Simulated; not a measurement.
# The substitutional impurity Te_O in Al2O3 (R-3c) at charge 0

Wanted: the geometry of Te_O at charge 0 in Al2O3 (R-3c), and the states that it brings. We take a cell of 80 host atoms with 1 O taken out and 1 Te put in.

Calculated with an electronic-structure code; plane-wave PAW DFT, PBEsol; relaxation and single points of a defect supercell.

## Step 1: Set-up

The cell holds 80 atoms: 32 Al, 47 O and 1 Te. Its edges and angles: a = 10.278 Å, b = 10.278 Å, c = 10.278 Å, α = 55.3°, β = 55.3°, γ = 55.3°. It derives from Al2O3 (space group R-3c). Nearest the centre at fractional (0.625, 0.278, 0.472): Te49 at 0.00 Å, Al2 at 1.86 Å, Al41 at 1.86 Å, Al53 at 1.97 Å, Al54 at 1.97 Å, O16 at 2.53 Å, O80 at 2.53 Å, O58 at 2.62 Å.

Screening for the image-charge correction: ε∞ = (3.29, 3.29, 3.26), ε0 = (9.66, 9.66, 11.75), from a response run on this crystal (DFPT, PBEsol) at that run's own cell.

The cell's shortest repeat is 9.5 Å.

## Step 2: Relaxation, PBEsol

Random displacements of about 0.05 Å break the site symmetry at the start, so that the relaxation can reach a distorted minimum if there is one. Forces are taken at one point at (¼, ¼, ¼).

The input, q0.relax/input.yaml:

```yaml
crystal:
  lattice:
    - [4.77330533, 2.75586912, 8.67524507]
    - [-4.77330533, 2.75586912, 8.67524507]
    - [0.0, -5.51173823, 8.67524507]
  atoms:
    - { symbol: Al, position: [0.3239766, 0.3239766, 0.3239766] }
    - { symbol: Al, position: [0.4260234, 0.4260234, 0.4260234] }
    - { symbol: Al, position: [0.0739766, 0.0739766, 0.0739766] }
    - { symbol: Al, position: [0.1760234, 0.1760234, 0.1760234] }
    - { symbol: O, position: [0.22208415, 0.02791585, 0.375] }
    - { symbol: O, position: [0.47208415, 0.125, 0.27791585] }
    - { symbol: O, position: [0.02791585, 0.375, 0.22208415] }
    - { symbol: O, position: [0.375, 0.22208415, 0.02791585] }
    - { symbol: O, position: [0.125, 0.27791585, 0.47208415] }
    - { symbol: O, position: [0.27791585, 0.47208415, 0.125] }
    - { symbol: Al, position: [0.3239766, 0.3239766, 0.8239766] }
    - { symbol: Al, position: [0.4260234, 0.4260234, 0.9260234] }
    - { symbol: Al, position: [0.0739766, 0.0739766, 0.5739766] }
    - { symbol: Al, position: [0.1760234, 0.1760234, 0.6760234] }
    - { symbol: O, position: [0.22208415, 0.02791585, 0.875] }
    - { symbol: O, position: [0.47208415, 0.125, 0.77791585] }
    - { symbol: O, position: [0.02791585, 0.375, 0.72208415] }
    - { symbol: O, position: [0.375, 0.22208415, 0.52791585] }
    - { symbol: O, position: [0.125, 0.27791585, 0.97208415] }
    - { symbol: O, position: [0.27791585, 0.47208415, 0.625] }
    - { symbol: Al, position: [0.3239766, 0.8239766, 0.3239766] }
    - { symbol: Al, position: [0.4260234, 0.9260234, 0.4260234] }
    - { symbol: Al, position: [0.0739766, 0.5739766, 0.0739766] }
    - { symbol: Al, position: [0.1760234, 0.6760234, 0.1760234] }
    - { symbol: O, position: [0.22208415, 0.52791585, 0.375] }
    - { symbol: O, position: [0.47208415, 0.625, 0.27791585] }
    - { symbol: O, position: [0.02791585, 0.875, 0.22208415] }
    - { symbol: O, position: [0.375, 0.72208415, 0.02791585] }
    - { symbol: O, position: [0.125, 0.77791585, 0.47208415] }
    - { symbol: O, position: [0.27791585, 0.97208415, 0.125] }
    - { symbol: Al, position: [0.3239766, 0.8239766, 0.8239766] }
    - { symbol: Al, position: [0.4260234, 0.9260234, 0.9260234] }
    - { symbol: Al, position: [0.0739766, 0.5739766, 0.5739766] }
    - { symbol: Al, position: [0.1760234, 0.6760234, 0.6760234] }
    - { symbol: O, position: [0.22208415, 0.52791585, 0.875] }
    - { symbol: O, position: [0.47208415, 0.625, 0.77791585] }
    - { symbol: O, position: [0.02791585, 0.875, 0.72208415] }
    - { symbol: O, position: [0.375, 0.72208415, 0.52791585] }
    - { symbol: O, position: [0.125, 0.77791585, 0.97208415] }
    - { symbol: O, position: [0.27791585, 0.97208415, 0.625] }
    - { symbol: Al, position: [0.8239766, 0.3239766, 0.3239766] }
    - { symbol: Al, position: [0.9260234, 0.4260234, 0.4260234] }
    - { symbol: Al, position: [0.5739766, 0.0739766, 0.0739766] }
    - { symbol: Al, position: [0.6760234, 0.1760234, 0.1760234] }
    - { symbol: O, position: [0.72208415, 0.02791585, 0.375] }
    - { symbol: O, position: [0.97208415, 0.125, 0.27791585] }
    - { symbol: O, position: [0.52791585, 0.375, 0.22208415] }
    - { symbol: O, position: [0.875, 0.22208415, 0.02791585] }
    - { symbol: Te, position: [0.625, 0.27791585, 0.47208415] }
    - { symbol: O, position: [0.77791585, 0.47208415, 0.125] }
    - { symbol: Al, position: [0.8239766, 0.3239766, 0.8239766] }
    - { symbol: Al, position: [0.9260234, 0.4260234, 0.9260234] }
    - { symbol: Al, position: [0.5739766, 0.0739766, 0.5739766] }
    - { symbol: Al, position: [0.6760234, 0.1760234, 0.6760234] }
    - { symbol: O, position: [0.72208415, 0.02791585, 0.875] }
    - { symbol: O, position: [0.97208415, 0.125, 0.77791585] }
    - { symbol: O, position: [0.52791585, 0.375, 0.72208415] }
    - { symbol: O, position: [0.875, 0.22208415, 0.52791585] }
    - { symbol: O, position: [0.625, 0.27791585, 0.97208415] }
    - { symbol: O, position: [0.77791585, 0.47208415, 0.625] }
    - { symbol: Al, position: [0.8239766, 0.8239766, 0.3239766] }
    - { symbol: Al, position: [0.9260234, 0.9260234, 0.4260234] }
    - { symbol: Al, position: [0.5739766, 0.5739766, 0.0739766] }
    - { symbol: Al, position: [0.6760234, 0.6760234, 0.1760234] }
    - { symbol: O, position: [0.72208415, 0.52791585, 0.375] }
    - { symbol: O, position: [0.97208415, 0.625, 0.27791585] }
    - { symbol: O, position: [0.52791585, 0.875, 0.22208415] }
    - { symbol: O, position: [0.875, 0.72208415, 0.02791585] }
    - { symbol: O, position: [0.625, 0.77791585, 0.47208415] }
    - { symbol: O, position: [0.77791585, 0.97208415, 0.125] }
    - { symbol: Al, position: [0.8239766, 0.8239766, 0.8239766] }
    - { symbol: Al, position: [0.9260234, 0.9260234, 0.9260234] }
    - { symbol: Al, position: [0.5739766, 0.5739766, 0.5739766] }
    - { symbol: Al, position: [0.6760234, 0.6760234, 0.6760234] }
    - { symbol: O, position: [0.72208415, 0.52791585, 0.875] }
    - { symbol: O, position: [0.97208415, 0.625, 0.77791585] }
    - { symbol: O, position: [0.52791585, 0.875, 0.72208415] }
    - { symbol: O, position: [0.875, 0.72208415, 0.52791585] }
    - { symbol: O, position: [0.625, 0.77791585, 0.97208415] }
    - { symbol: O, position: [0.77791585, 0.97208415, 0.625] }
  host:
    repeats: [2, 2, 2]
    atoms:
      - { symbol: Al, position: [0.6479532, 0.6479532, 0.6479532] }
      - { symbol: Al, position: [0.8520468, 0.8520468, 0.8520468] }
      # ... 8 more atoms of the perfect host
basis:
  ecutwfc: 420
  xc_grid: 2
hamiltonian:
  xc: pbesol
  pseudopotentials: { kind: paw, paw: { folder: soft_1 }, xc_functional: pbe }
kpoints:
  mp_grid: { grid: [1, 1, 1], shift: [0.25, 0.25, 0.25] }
scf:
  occupations: { method: fixed }
  max_iter: 100
output:
  forces: true
  charged_corrections:
    epsilon: [3.29, 3.29, 3.26]
    static_epsilon: [9.66, 9.66, 11.75]
    defect_position: [0.625, 0.277916, 0.472084]
relax:
  f_tol: 0.02
  max_steps: 80
  random_displacement: { amplitude: 0.05, seed: 1570 }
checkpoint:
  write: "../q0.relax.run"
  compress: false
  write_wavefunctions: true
  write_every: 100000
```

Launch:

```bash
$ dft run input.yaml --threads 4 --pin off --max-ram 7536MiB --backend cpu --events-out ev --progress --plain --runs-dir out
```

Numbers of over 12 decimals in the logs are rounded to 6 here.

The log of the run:

```text
[... repeated set-up lines and file paths are left out, and long positions are rounded to six places ...]
Engine: dft, aarch64-unknown-linux-gnu
Pseudopotentials: kind: paw
Pseudopotential: Al, paw, valence charge 3, recommended cutoff 420 eV (normal), soft_1/Al.paw
Pseudopotential: O, paw, valence charge 6, recommended cutoff 420 eV (normal), soft_1/O.paw
Pseudopotential: Te, paw, valence charge 16, recommended cutoff 420 eV (normal), soft_1/Te.paw
Functional definition: PBEsol
  exchange = pbesol_x
  correlation = pbesol_c
Crystal: 80 atoms, lattice volume = 684.717 Å³
Basis set: ecut = 420 eV, 13355 PW (Γ), exchange–correlation on 144×144×144 points (8 copies of the dense FFT grid, shifted against one another)
Bands: 277, of which v1, the nominal top of the filled ones, is band 197 counted from 1 (196 counted from 0)
Symmetry: 1 space group operations
k-points: 1
Non-local potential: Al, projectors of the file, l = 0: 2, l = 1: 2, l = 2: 1
Non-local potential: O, projectors of the file, l = 0: 2, l = 1: 2, l = 2: 1
Non-local potential: Te, projectors of the file, l = 0: 2, l = 1: 2, l = 2: 2, l = 3: 1
PAW form: soft (Blöchl's): semilocal exchange-correlation on the pseudo side does not see the compensation charge
PAW frozen core: Al, regenerated for the run's functional, and the local potential with it (the file was generated under x = pbe(κ = 0.804, μ = 0.219515), c = pbe(β = 0.066725))
PAW frozen core: O, regenerated for the run's functional, and the local potential with it (the file was generated under x = pbe(κ = 0.804, μ = 0.219515), c = pbe(β = 0.066725))
PAW frozen core: Te, regenerated for the run's functional, and the local potential with it (the file was generated under x = pbe(κ = 0.804, μ = 0.219515), c = pbe(β = 0.066725))
PAW one-centre angular grid: Al, 110 points (default); XC on 64 Gauss nodes
PAW one-centre angular grid: O, 110 points (default); XC on 64 Gauss nodes
PAW one-centre angular grid: Te, 590 points (default); XC on 64 Gauss nodes
Initial density: superposition of atomic densities (chi_scale 0.1, normalization cell, long waves kept (reshape's long-wave potential 0.73 eV rms))
Initial wavefunctions: pseudopotential atomic-orbital guess
Functional: x = pbesol(κ = 0.804, μ = 0.123457), c = pbesol(β = 0.046)
SCF iter   1: F=—  HF=-50178.924956 eV  |F-HF|=—  |Δ(HF+E_count)|=         —  Δρ=1.13e-1  dr2=1.00e2  ethr=3.10e-3  ⟨swp⟩=8.0  Hψ=1060  notcnv=0  defer=77
preconditioner: auto → Resta (q_TF=auto, 2.488 Å⁻¹)  ε∞=3.4  [insulator: Δε(μ)=5.305 eV  Ē_g=18.060 eV  n_scr=174 (ndim 8)  ℏωp=27.8 eV  f_vac=0.000  ε∞_Penn≈3.4]
SCF iter   2: F=—  HF=-50151.203900 eV  |F-HF|=—  |Δ(HF+E_count)|=    2.77e1  Δρ=4.23e-2  dr2=1.33e1  ethr=3.10e-3  ⟨swp⟩=5.0  Hψ=503  notcnv=0  defer=78
SCF iter   3: F=—  HF=-50147.309376 eV  |F-HF|=—  |Δ(HF+E_count)|=    3.89e0  Δρ=1.78e-2  dr2=2.15e0  ethr=3.10e-3  ⟨swp⟩=4.0  Hψ=369  notcnv=0  defer=78
SCF iter   4: F=—  HF=-50146.711414 eV  |F-HF|=—  |Δ(HF+E_count)|=   5.98e-1  Δρ=2.98e-3  dr2=4.04e-2  ethr=5.46e-4  ⟨swp⟩=3.0  Hψ=489  notcnv=0  defer=78
SCF iter   5: F=—  HF=-50146.717468 eV  |F-HF|=—  |Δ(HF+E_count)|=   6.05e-3  Δρ=8.05e-4  dr2=3.53e-3  ethr=1.03e-5  ⟨swp⟩=4.0  Hψ=486  notcnv=0  defer=78
SCF iter   6: F=—  HF=-50146.718382 eV  |F-HF|=—  |Δ(HF+E_count)|=   9.14e-4  Δρ=3.59e-4  dr2=6.60e-4  ethr=8.95e-7  ⟨swp⟩=2.0  Hψ=402  notcnv=0  defer=78
SCF iter   7: F=—  HF=-50146.718369 eV  |F-HF|=—  |Δ(HF+E_count)|=   1.32e-5  Δρ=1.33e-4  dr2=1.01e-4  ethr=1.68e-7  ⟨swp⟩=2.0  Hψ=393  notcnv=0  defer=78
SCF iter   8: F=-50146.718384 eV  HF=-50146.718382 eV  |F-HF|=1.41e-6  |Δ(HF+E_count)|=   1.34e-5  Δρ=3.33e-5  dr2=8.16e-6  ethr=2.54e-9  ⟨swp⟩=3.0  Hψ=860  notcnv=0
SCF 1 converged in 8 iterations: F = -50146.718384 eV  dr2 = 8.16e-6
  greatest PAW one-centre occupation: 1.001 electrons in one spin orbital (limit 2), on the Te atom at site 48 (counted from 0), in its partial waves of l = 2
relax step   1: F+E_penalty+E_count = -50146.71838353 eV  Δ(F+E_penalty+E_count) = +0.000e0 eV  max|allowed force component| = 2.130e1 eV/Å  Δτ_max = 0.0000 Å  (8 SCF iters, dr2 threshold 1.00e-5 eV, accepted)
[... the SCF cycles and remarks between the steps are left out from here to the last step ...]
relax step   2: F+E_penalty+E_count = -50155.14641005 eV  Δ(F+E_penalty+E_count) = -8.428e0 eV  max|allowed force component| = 7.644e0 eV/Å  Δτ_max = 0.1966 Å  (6 SCF iters, dr2 threshold 1.00e-4 eV, accepted)
relax step   3: F+E_penalty+E_count = -50159.44020083 eV  Δ(F+E_penalty+E_count) = -4.294e0 eV  max|allowed force component| = 2.683e0 eV/Å  Δτ_max = 0.2000 Å  (6 SCF iters, dr2 threshold 1.00e-4 eV, accepted)
relax step   4: F+E_penalty+E_count = -50159.88912425 eV  Δ(F+E_penalty+E_count) = -4.489e-1 eV  max|allowed force component| = 7.071e-1 eV/Å  Δτ_max = 0.1269 Å  (6 SCF iters, dr2 threshold 1.00e-4 eV, accepted)
relax step   5: F+E_penalty+E_count = -50159.94405775 eV  Δ(F+E_penalty+E_count) = -5.493e-2 eV  max|allowed force component| = 7.906e-2 eV/Å  Δτ_max = 0.0281 Å  (5 SCF iters, dr2 threshold 3.47e-5 eV, accepted)
SCF iter   1: F=—  HF=-50159.946926 eV  |F-HF|=—  |Δ(HF+E_count)|=         —  Δρ=5.45e-4  dr2=2.33e-3  ethr=7.97e-6  ⟨swp⟩=5.0  Hψ=538  notcnv=0  defer=78
SCF iter   2: F=—  HF=-50159.946356 eV  |F-HF|=—  |Δ(HF+E_count)|=   5.70e-4  Δρ=2.73e-4  dr2=5.36e-4  ethr=5.92e-7  ⟨swp⟩=2.0  Hψ=482  notcnv=0  defer=78
SCF iter   3: F=—  HF=-50159.946209 eV  |F-HF|=—  |Δ(HF+E_count)|=   1.47e-4  Δρ=1.03e-4  dr2=6.27e-5  ethr=1.36e-7  ⟨swp⟩=2.0  Hψ=398  notcnv=0  defer=78
SCF iter   4: F=—  HF=-50159.946666 eV  |F-HF|=—  |Δ(HF+E_count)|=   4.56e-4  Δρ=2.98e-5  dr2=4.38e-6  ethr=1.59e-8  ⟨swp⟩=2.0  Hψ=362  notcnv=0  defer=76
SCF iter   5: F=—  HF=-50159.946665 eV  |F-HF|=—  |Δ(HF+E_count)|=   7.95e-7  Δρ=6.92e-6  dr2=2.87e-7  ethr=1.11e-9  ⟨swp⟩=2.0  Hψ=398  notcnv=0  defer=76
SCF iter   6: F=-50159.946665 eV  HF=-50159.946665 eV  |F-HF|=5.29e-8  |Δ(HF+E_count)|=  6.26e-10  Δρ=3.99e-6  dr2=7.53e-8  ethr=2.54e-11  ⟨swp⟩=4.0  Hψ=865  notcnv=0
SCF 6 converged in 6 iterations: F = -50159.946665 eV  dr2 = 7.53e-8
relax step   6: F+E_penalty+E_count = -50159.94666467 eV  Δ(F+E_penalty+E_count) = -2.607e-3 eV  max|allowed force component| = 6.918e-3 eV/Å  Δτ_max = 0.0126 Å  (6 SCF iters, accepted)
NSCF: frozen V_eff on 1 k-points
the band table was solved once a step of the walk had ended and its energy, with any forces and stress, was formed, with the checks that follow a solve (1423 applications of the Hamiltonian). They found nothing against the state; [...]
SCF converged after 6 iterations
Free energy (F): -50159.946665 eV
Harris-Foulkes:  -50159.946665 eV  (|F-HF|=5.29e-8)
Internal energy: -50159.946665 eV  (E = F + TS)
E sigma→0 (E₀):  -50159.946665 eV
Fermi energy:    10.452628 eV
--- Per-component energies (eV) ---
  E_band       = 398.322440
  E_kinetic    = 9141.946073
  E_local      = -16622.780265  (includes V_loc(G=0)·N_el)
  E_nonlocal   = 2860.816211
  E_hartree    = 6529.676439
  E_xc         = -4744.559963
  E_vxc        = -5443.095666  (∫ρ·V_xc dr)
  E_paw        = -26628.860358  (= ΣΔE_a)
  E_vpaw       = -2597.968120  (= ΣTr[D̂ρ^β])
  E_aug_tail   = 0.037373  (compensation charges beyond the density's cutoff)
  E_ewald      = -20698.867968
  E_core_change = 2.645793  (= ΣΔE_core)
  E_smearing   = -0.000000  (= −TS)
  E_closure    = 0.000000  (closes the sum)
  Σ components = -50159.946665   (vs F -50159.946665, Δ=0.00e0)
--- Forces (eV/Å), atoms counted from 1 ---
  atom   1  Al     0.00087853    -0.00165269    -0.00355273
  atom   2  Al    -0.00086129     0.00332436     0.00564559
  [... 13 atoms left out ...]
  atom  16  O      0.00176903    -0.00691817    -0.00119530
  [... 1 atom left out ...]
  atom  18  O     -0.00024176     0.00270736     0.00353966
  [... 22 atoms left out ...]
  atom  41  Al    -0.00147467    -0.00124954    -0.00426462
  [... 3 atoms left out ...]
  atom  45  O     -0.00196290     0.00104623     0.00605882
  [... 3 atoms left out ...]
  atom  49  Te    -0.00046703     0.00125012    -0.00114987
  [... 3 atoms left out ...]
  atom  53  Al    -0.00338077     0.00188172    -0.00557692
  atom  54  Al     0.00118062     0.00289997     0.00608758
  [... 3 atoms left out ...]
  atom  58  O     -0.00330142     0.00310326    -0.00446691
  [... 21 atoms left out ...]
  atom  80  O      0.00282226    -0.00486340     0.00018719
  max |Σ_I F_I| component: 1.45e-5 eV/Å
--- Band table (eV) ---
  k-point 0: bands = ["-24.5459", "-24.5264", "-24.4381", "-24.4216", [... 269 left out ...] "20.8782", "20.9424", "20.9778", "21.0478"]
--- Relaxed structure (6 steps of the walk, 6 accepted, 0 SCFs on fresh bases) ---
  F+E_penalty+E_count = -50159.94666467 eV   max|allowed force component| = 6.918e-3 eV/Å
  atoms:
    - { symbol: Al, position: [0.322156, 0.319061, 0.325046] }
    - { symbol: Al, position: [0.374200, 0.476943, 0.414026] }
    [... 13 atoms left out ...]
    - { symbol: O, position: [0.465597, 0.117345, 0.788723] }
    [... 1 atom left out ...]
    - { symbol: O, position: [0.362014, 0.217205, 0.530331] }
    [... 22 atoms left out ...]
    - { symbol: Al, position: [0.875863, 0.336045, 0.272363] }
    [... 3 atoms left out ...]
    - { symbol: O, position: [0.719909, 0.017173, 0.378636] }
    [... 3 atoms left out ...]
    - { symbol: Te, position: [0.625055, 0.299067, 0.451036] }
    [... 3 atoms left out ...]
    - { symbol: Al, position: [0.556747, 0.057647, 0.585179] }
    - { symbol: Al, position: [0.693181, 0.164803, 0.692503] }
    [... 3 atoms left out ...]
    - { symbol: O, position: [0.887828, 0.219576, 0.533122] }
    [... 21 atoms left out ...]
    - { symbol: O, position: [0.784266, 0.961224, 0.632754] }
```

The job ended after 55 s (4 threads of Arm Neoverse V1, shared host; peak memory 1.4 GiB; 3.4 min of CPU time).

Relaxation path:

| step | energy less that of the first step (eV) | largest force component (eV/Å) |
| --- | --- | --- |
| 1 | 0.0000 | 21.2995 |
| 2 | -8.4280 | 7.6435 |
| 3 | -12.7218 | 2.6833 |
| 4 | -13.1707 | 0.7071 |
| 5 | -13.2257 | 0.0791 |
| 6 | -13.2283 | 0.0069 |

The atoms that moved most (Å, from the sites as typed, ahead of the random displacement, the mean shift of all atoms taken out):

| atom | dx | dy | dz | length |
| --- | --- | --- | --- | --- |
| Al41 | 0.189 | 0.463 | 0.108 | 0.512 |
| Al2 | -0.491 | 0.066 | -0.111 | 0.508 |
| Al54 | 0.135 | -0.072 | 0.195 | 0.248 |
| Al53 | -0.005 | -0.152 | -0.193 | 0.246 |
| Te49 | -0.101 | 0.177 | 0.002 | 0.204 |
| O25 | -0.161 | -0.069 | -0.093 | 0.199 |
| O7 | 0.141 | 0.104 | 0.093 | 0.198 |
| O50 | -0.023 | 0.176 | 0.050 | 0.185 |

The largest force component ends at 0.0069 eV/Å, within the tolerance of 0.02 eV/Å. The energy fell by 13.23 eV, counted from the randomly displaced start.

Neighbours of Te49 at the end:

| atom | distance (Å) |
| --- | --- |
| Al2 | 2.258 |
| Al41 | 2.258 |
| Al54 | 2.353 |
| Al53 | 2.354 |
| O65 | 2.773 |
| O47 | 2.776 |
| O16 | 2.804 |
| O80 | 2.804 |
| O58 | 2.823 |
| O18 | 2.825 |

(Part 1 of 2 ends here.)

[Logs are printed without paths, hosts, clocks, repeated set-up lines and the standing remarks that a program may print on its own settings, such as how far it seeks lower states.]

[Hosts, paths, dates, database ids (printed as entryN), source tags and the programs' standing remarks are cut or masked in the printed files.]

[A defect's name tells the site on which it was built; relaxed atoms can leave that site.]

[For some hosts the program warned that the k-mesh of the response run may be too coarse for force constants and the static dielectric constant; such warnings are not shown here.]
